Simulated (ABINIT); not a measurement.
# AlN: electron–phonon self-energy of the band edges in ABINIT, part 2 of 3

Wanted: Fan–Migdal and Debye–Waller terms at the band edges of AlN, and their convergence with the wavevector mesh.

ABINIT 10.8.3; DFT LDA, scalar-relativistic, plane waves, PseudoDojo norm-conserving pseudopotentials.

So far. Step 3 (Ground state): The run ends at a pressure of -0.01 GPa. Step 4 (Phonons and first-order potentials): The ε∞ is isotropic, 4.99. The relaxed cell has a = 4.004 Å (conventional setting).

## (7) Self-energy, k-mesh 8×8×8, fine mesh 8×8×8

A denser mesh for the sum, with the potentials interpolated from the coarse one.

eph_q8.abi

```
# electron-phonon self-energy
optdriver 7
eph_task 4
getddb_filepath "merged_DDB"
getdvdb_filepath "merged_DVDB"
getwfk_filepath "nscf8_14o_WFK"
getpot_filepath "gso_POT"
ddb_ngqpt 4 4 4
eph_ngqpt_fine 8 8 8
eph_stern 1
eph_intmeth 1
zcut 0.01 eV
tmesh 0.0 100.0 9
gw_qprange 0
symsigma 1
eph_frohl_ntheta 12
nfreqsp 241
freqspmax 2.4 eV
prtphdos 0
mixprec 1
boxcutmin 1.1
tolwfr 1.0d-14

# basis, mesh and filling
ecut 42.0
ngkpt 8 8 8
nshiftk 1
shiftk 0.0 0.0 0.0
istwfk *1
occopt 1
nband 14
nstep 100
diemac 9.0
prtebands 0
prtgsr 0

# cell and atoms
acell 5.349811162 5.349811162 5.349811162
rprim 
    -0.7071067812 0.0 0.7071067812
    0.0 0.7071067812 0.7071067812
    -0.7071067812 0.7071067812 0.0
ntypat 2
znucl 13 7
natom 2
typat 1 2
xred 
    0.5 0.5 0.5
    0.0 0.0 0.0
pp_dirpath "./pseudo"
pseudos "Al.upf, N.upf"
```

Launch:

```console
OMP_NUM_THREADS=1 mpirun -n 4 abinit eph_q8.abi > eph_q8.log
```

Numbers of over 12 decimals in the logs are rounded to 6 here.

Output:

```text
- input  file    -> eph_q8.abi
- output file    -> eph_q8.abo
- root for input  files -> eph_q8i
- root for output files -> eph_q8o

 Symmetries : space group Fm -3 m (#225); Bravais cF (face-center cubic)
================================================================================
 Values of the parameters that define the memory need of the present run
     intxc =       0    ionmov =       0      iscf =       7    lmnmax =       6
     lnmax =       6     mgfft =      18  mpssoang =       3    mqgrid =    3001
[...]
tolwfr      1.00000000E-14
            tmesh      0.00000000E+00  1.00000000E+02  9.00000000E+00
            typat      1  2
           xangst     -2.0018179878E+00  2.0018179878E+00  2.0018179878E+00
[...]
xcart     -3.7828877508E+00  3.7828877508E+00  3.7828877508E+00
                       0.0000000000E+00  0.0000000000E+00  0.0000000000E+00
             xred      5.0000000000E-01  5.0000000000E-01  5.0000000000E-01
                       0.0000000000E+00  0.0000000000E+00  0.0000000000E+00
             zcut      3.67493222E-04 Hartree
            znucl       13.00000    7.00000

================================================================================
```

The job ended after 8.3 s (4 MPI ranks of Arm Neoverse V1, shared host; peak memory 0.08 GiB; 33 s of CPU time).

Bands 1 to 4 are filled; E_QP and Z are left blank where the level sits near a pole and the linearised equation fails. Self energy, by row:

```
T (K)   k1   k2  k3  band  E_KS (eV)  E_QP (eV)  E_QP - E_KS (eV)  Re Sigma(E_KS) (eV)  Im Sigma(E_KS) (eV)      Z  Fan-Migdal (eV)  Debye-Waller (eV)
    0    0    0   0     2      9.845      10.03             0.181                0.217               -0.002  0.833           -2.513               2.73
    0    0    0   0     3      9.845      10.03             0.181                0.217               -0.002  0.833           -2.513               2.73
    0    0    0   0     4      9.845      10.03             0.181                0.217               -0.002  0.833           -2.513               2.73
    0    0    0   0     5      16.05      15.76            -0.296               -0.355               -0.002  0.835           -0.687              0.332
  300    0    0   0     2      9.845      10.03             0.181                0.227               -0.003  0.796            -3.16              3.388
  300    0    0   0     3      9.845      10.03             0.181                0.227               -0.003  0.796            -3.16              3.388
  300    0    0   0     4      9.845      10.03             0.181                0.227               -0.003  0.796            -3.16              3.388
  300    0    0   0     5      16.05      15.74             -0.31               -0.391               -0.003  0.793           -0.814              0.423
  600    0    0   0     2      9.845      10.03              0.18                0.271               -0.005  0.664           -4.938              5.209
  600    0    0   0     3      9.845      10.03              0.18                0.271               -0.005  0.664           -4.938              5.209
  600    0    0   0     4      9.845      10.03              0.18                0.271               -0.005  0.664           -4.938              5.209
  600    0    0   0     5      16.05      15.71            -0.345               -0.511               -0.005  0.674           -1.172              0.661
    0  0.5  0.5   0     3       6.96          -                 -               -0.084               -0.085      -           -1.933               1.85
    0  0.5  0.5   0     4       6.96          -                 -               -0.084               -0.085      -           -1.933               1.85
    0  0.5  0.5   0     5      14.61      14.41            -0.201                -0.21                    0  0.955           -0.333              0.122
  300  0.5  0.5   0     3       6.96          -                 -               -0.096                -0.09      -           -2.394              2.298
  300  0.5  0.5   0     4       6.96          -                 -               -0.096                -0.09      -           -2.394              2.298
  300  0.5  0.5   0     5      14.61       14.4            -0.213               -0.225               -0.001  0.948           -0.406              0.181
  600  0.5  0.5   0     3       6.96          -                 -               -0.138                -0.11      -           -3.676              3.537
  600  0.5  0.5   0     4       6.96          -                 -               -0.138                -0.11      -           -3.676              3.537
  600  0.5  0.5   0     5      14.61      14.36             -0.25                -0.27               -0.001  0.926           -0.579              0.309
```

Non-adiabatic Allen-Heine-Cardona theory, fixed cell. Shift of the fundamental gap, on the mass shell against temperature:

```
temperature (K)  shift of the fundamental gap, on the mass shell (meV)
              0                                                   -427
            100                                                   -429
            200                                                   -436
            300                                                   -452
            400                                                   -477
            500                                                   -507
            600                                                   -541
            700                                                   -579
            800                                                   -618
```

On the mass shell the zero-point shift moves by +194 meV from the mesh before.

## (8) The electron–phonon self-energy, k-mesh 16×16×16, fine mesh 16×16×16

A denser mesh for the sum, with the potentials interpolated from the coarse one.

eph_q16.abi, as its differences from eph_q8.abi of step 7:

```diff
@@ -5,6 +5,6 @@
 getdvdb_filepath "merged_DVDB"
-getwfk_filepath "nscf8_14o_WFK"
+getwfk_filepath "nscf16_14o_WFK"
 getpot_filepath "gso_POT"
 ddb_ngqpt 4 4 4
-eph_ngqpt_fine 8 8 8
+eph_ngqpt_fine 16 16 16
 eph_stern 1
@@ -25,3 +25,3 @@
 ecut 42.0
-ngkpt 8 8 8
+ngkpt 16 16 16
 nshiftk 1
```

Launch:

```console
OMP_NUM_THREADS=1 mpirun -n 4 abinit eph_q16.abi > eph_q16.log
```

Output:

```text
- input  file    -> eph_q16.abi
- output file    -> eph_q16.abo
- root for input  files -> eph_q16i
- root for output files -> eph_q16o

 Symmetries : space group Fm -3 m (#225); Bravais cF (face-center cubic)
================================================================================
 Values of the parameters that define the memory need of the present run
     intxc =       0    ionmov =       0      iscf =       7    lmnmax =       6
     lnmax =       6     mgfft =      18  mpssoang =       3    mqgrid =    3001
[...]
tolwfr      1.00000000E-14
            tmesh      0.00000000E+00  1.00000000E+02  9.00000000E+00
            typat      1  2
           xangst     -2.0018179878E+00  2.0018179878E+00  2.0018179878E+00
[...]
xcart     -3.7828877508E+00  3.7828877508E+00  3.7828877508E+00
                       0.0000000000E+00  0.0000000000E+00  0.0000000000E+00
             xred      5.0000000000E-01  5.0000000000E-01  5.0000000000E-01
                       0.0000000000E+00  0.0000000000E+00  0.0000000000E+00
             zcut      3.67493222E-04 Hartree
            znucl       13.00000    7.00000

================================================================================
```

Elapsed: 33 s, on 4 MPI ranks; peak memory 0.1 GiB; 2.2 min of CPU time.

Bands 1 to 4 are filled; E_QP and Z are left blank where the level sits near a pole and the linearised equation fails. Self energy, by row:

```
T (K)   k1   k2  k3  band  E_KS (eV)  E_QP (eV)  E_QP - E_KS (eV)  Re Sigma(E_KS) (eV)  Im Sigma(E_KS) (eV)      Z  Fan-Migdal (eV)  Debye-Waller (eV)
    0    0    0   0     2      9.845       9.98             0.136                 0.19               -0.004  0.712           -2.554              2.744
    0    0    0   0     3      9.845       9.98             0.136                 0.19               -0.004  0.712           -2.554              2.744
    0    0    0   0     4      9.845       9.98             0.136                 0.19               -0.004  0.712           -2.554              2.744
    0    0    0   0     5      16.05      15.82            -0.228               -0.295               -0.007  0.772           -0.629              0.334
  300    0    0   0     2      9.845      9.975             0.131                0.202               -0.006  0.649           -3.278              3.479
  300    0    0   0     3      9.845      9.975             0.131                0.202               -0.006  0.649           -3.278              3.479
  300    0    0   0     4      9.845      9.975             0.131                0.202               -0.006  0.649           -3.278              3.479
  300    0    0   0     5      16.05       15.8            -0.249               -0.333               -0.008  0.748           -0.767              0.434
  600    0    0   0     2      9.845          -                 -                0.242               -0.012      -           -5.149              5.391
  600    0    0   0     3      9.845          -                 -                0.242               -0.012      -           -5.149              5.391
  600    0    0   0     4      9.845          -                 -                0.242               -0.012      -           -5.149              5.391
  600    0    0   0     5      16.05      15.75            -0.304               -0.462               -0.012  0.659           -1.145              0.683
    0  0.5  0.5   0     3       6.96          -                 -                0.131               -0.127      -           -1.728              1.859
    0  0.5  0.5   0     4       6.96          -                 -                0.131               -0.127      -           -1.728              1.859
    0  0.5  0.5   0     5      14.61      14.46            -0.154               -0.172               -0.001  0.895           -0.295              0.123
  300  0.5  0.5   0     3       6.96          -                 -                0.129               -0.142      -           -2.232               2.36
  300  0.5  0.5   0     4       6.96          -                 -                0.129               -0.142      -           -2.232               2.36
  300  0.5  0.5   0     5      14.61      14.45            -0.166               -0.188               -0.001  0.882           -0.374              0.186
  600  0.5  0.5   0     3       6.96          -                 -                 0.13               -0.201      -           -3.531              3.661
  600  0.5  0.5   0     4       6.96          -                 -                 0.13               -0.201      -           -3.531              3.661
  600  0.5  0.5   0     5      14.61      14.41            -0.198               -0.245               -0.002  0.806           -0.564              0.319
```

Non-adiabatic Allen-Heine-Cardona theory, fixed cell. The shift of the fundamental gap, on the mass shell by temperature:

```
temperature (K)  shift of the fundamental gap, on the mass shell (meV)
              0                                                   -362
            100                                                   -363
            200                                                   -372
            300                                                   -390
            400                                                   -416
            500                                                   -449
            600                                                   -487
            700                                                   -529
            800                                                   -572
```

On the mass shell the zero-point shift moves by +65 meV from the mesh before.

## (9) Bands for the sum, k-mesh 24×24×24

The geometry of step 5 again, with the k-mesh changed.

nscf24_14.abi

```
# bands on the mesh of the sum
iscf -2
getden_filepath "gso_DEN"
tolwfr 1.0d-16
nbdbuf 4
prtwf 1

# basis, mesh and filling
ecut 42.0
ngkpt 24 24 24
nshiftk 1
shiftk 0.0 0.0 0.0
istwfk *1
occopt 1
nband 18
nstep 100
diemac 9.0
prtebands 0
prtgsr 0

# cell and atoms
acell 5.349811162 5.349811162 5.349811162
rprim 
    -0.7071067812 0.0 0.7071067812
    0.0 0.7071067812 0.7071067812
    -0.7071067812 0.7071067812 0.0
ntypat 2
znucl 13 7
natom 2
typat 1 2
xred 
    0.5 0.5 0.5
    0.0 0.0 0.0
pp_dirpath "./pseudo"
pseudos "Al.upf, N.upf"
```

The mesh is denser.

Launch:

```console
OMP_NUM_THREADS=1 mpirun -n 4 abinit nscf24_14.abi > nscf24_14.log
```

Output:

```text
- input  file    -> nscf24_14.abi
- output file    -> nscf24_14.abo
- root for input  files -> nscf24_14i
- root for output files -> nscf24_14o

 Symmetries : space group Fm -3 m (#225); Bravais cF (face-center cubic)
================================================================================
 Values of the parameters that define the memory need of the present run
     intxc =       0    ionmov =       0      iscf =      -2    lmnmax =       6
     lnmax =       6     mgfft =      32  mpssoang =       3    mqgrid =    3001
[...]
[...]
                       outvars : Printing only first  50 k-points.
           xangst     -2.0018179878E+00  2.0018179878E+00  2.0018179878E+00
[...]
xcart     -3.7828877508E+00  3.7828877508E+00  3.7828877508E+00
                       0.0000000000E+00  0.0000000000E+00  0.0000000000E+00
             xred      5.0000000000E-01  5.0000000000E-01  5.0000000000E-01
                       0.0000000000E+00  0.0000000000E+00  0.0000000000E+00
            znucl       13.00000    7.00000

================================================================================
```

Elapsed: 42 s, on 4 MPI ranks; peak memory 0.11 GiB.

## (10) The electron–phonon self-energy, k-mesh 24×24×24, fine mesh 24×24×24

A denser mesh for the sum, with the potentials interpolated from the coarse one.

eph_q24.abi, as its differences from eph_q16.abi of step 8:

```diff
@@ -5,6 +5,6 @@
 getdvdb_filepath "merged_DVDB"
-getwfk_filepath "nscf16_14o_WFK"
+getwfk_filepath "nscf24_14o_WFK"
 getpot_filepath "gso_POT"
 ddb_ngqpt 4 4 4
-eph_ngqpt_fine 16 16 16
+eph_ngqpt_fine 24 24 24
 eph_stern 1
@@ -25,3 +25,3 @@
 ecut 42.0
-ngkpt 16 16 16
+ngkpt 24 24 24
 nshiftk 1
```

Launch:

```console
OMP_NUM_THREADS=1 mpirun -n 4 abinit eph_q24.abi > eph_q24.log
```

Output:

```text
- input  file    -> eph_q24.abi
- output file    -> eph_q24.abo
- root for input  files -> eph_q24i
- root for output files -> eph_q24o

 Symmetries : space group Fm -3 m (#225); Bravais cF (face-center cubic)
================================================================================
 Values of the parameters that define the memory need of the present run
     intxc =       0    ionmov =       0      iscf =       7    lmnmax =       6
     lnmax =       6     mgfft =      18  mpssoang =       3    mqgrid =    3001
[...]
tolwfr      1.00000000E-14
            tmesh      0.00000000E+00  1.00000000E+02  9.00000000E+00
            typat      1  2
           xangst     -2.0018179878E+00  2.0018179878E+00  2.0018179878E+00
[...]
xcart     -3.7828877508E+00  3.7828877508E+00  3.7828877508E+00
                       0.0000000000E+00  0.0000000000E+00  0.0000000000E+00
             xred      5.0000000000E-01  5.0000000000E-01  5.0000000000E-01
                       0.0000000000E+00  0.0000000000E+00  0.0000000000E+00
             zcut      3.67493222E-04 Hartree
            znucl       13.00000    7.00000

================================================================================
```

Elapsed: 89 s, on 4 MPI ranks; peak memory 0.15 GiB; 6 min of CPU time.

Bands 1 to 4 are filled; E_QP and Z are left blank where the level sits near a pole and the linearised equation fails. Self energy, by row:

```
T (K)   k1   k2  k3  band  E_KS (eV)  E_QP (eV)  E_QP - E_KS (eV)  Re Sigma(E_KS) (eV)  Im Sigma(E_KS) (eV)      Z  Fan-Migdal (eV)  Debye-Waller (eV)
    0    0    0   0     2      9.845      9.967             0.123                0.187               -0.005  0.656            -2.56              2.747
    0    0    0   0     3      9.845      9.967             0.123                0.187               -0.005  0.656            -2.56              2.747
    0    0    0   0     4      9.845      9.967             0.123                0.187               -0.005  0.656            -2.56              2.747
    0    0    0   0     5      16.05      15.81            -0.245               -0.299               -0.011  0.821           -0.633              0.334
  300    0    0   0     2      9.845      9.971             0.126                0.198               -0.009  0.637           -3.312               3.51
  300    0    0   0     3      9.845      9.971             0.126                0.198               -0.009  0.637           -3.312               3.51
  300    0    0   0     4      9.845      9.971             0.126                0.198               -0.009  0.637           -3.312               3.51
  300    0    0   0     5      16.05      15.79            -0.265                -0.34               -0.016  0.777           -0.778              0.438
  600    0    0   0     2      9.845      10.01             0.163                0.235               -0.032  0.693           -5.218              5.453
  600    0    0   0     3      9.845      10.01             0.163                0.235               -0.032  0.693           -5.218              5.453
  600    0    0   0     4      9.845      10.01             0.163                0.235               -0.032  0.693           -5.218              5.453
  600    0    0   0     5      16.05      15.77            -0.286               -0.498               -0.045  0.575           -1.189              0.691
    0  0.5  0.5   0     3       6.96      7.025             0.064                0.126               -0.161  0.511           -1.735              1.861
    0  0.5  0.5   0     4       6.96      7.025             0.064                0.126               -0.161  0.511           -1.735              1.861
    0  0.5  0.5   0     5      14.61      14.47            -0.139               -0.165               -0.002  0.839           -0.289              0.123
  300  0.5  0.5   0     3       6.96          -                 -                0.121               -0.182      -           -2.261              2.381
  300  0.5  0.5   0     4       6.96          -                 -                0.121               -0.182      -           -2.261              2.381
  300  0.5  0.5   0     5      14.61          -                 -                -0.18               -0.008      -           -0.368              0.188
  600  0.5  0.5   0     3       6.96          -                 -                0.117               -0.249      -           -3.586              3.703
  600  0.5  0.5   0     4       6.96          -                 -                0.117               -0.249      -           -3.586              3.703
  600  0.5  0.5   0     5      14.61          -                 -               -0.221               -0.059      -           -0.544              0.322
```

Non-adiabatic Allen-Heine-Cardona theory, fixed cell. Table of shift of the fundamental gap, on the mass shell by temperature:

```
temperature (K)  shift of the fundamental gap, on the mass shell (meV)
              0                                                   -352
            100                                                   -354
            200                                                   -363
            300                                                   -378
            400                                                   -400
            500                                                   -426
            600                                                   -456
            700                                                   -488
            800                                                   -521
```

On the mass shell the zero-point shift moves by +10 meV from the mesh before.

[end of part 2 of 3]

[Launcher and loader lines and one remark on files are left out of these logs.]

[Logs are printed without paths, hosts, clocks, repeated set-up lines and the standing remarks that a program may print on its own settings, such as how far it seeks lower states.]

[Hosts, paths, dates, database ids (printed as entryN), source tags and the programs' standing remarks are cut or masked in the printed files.]
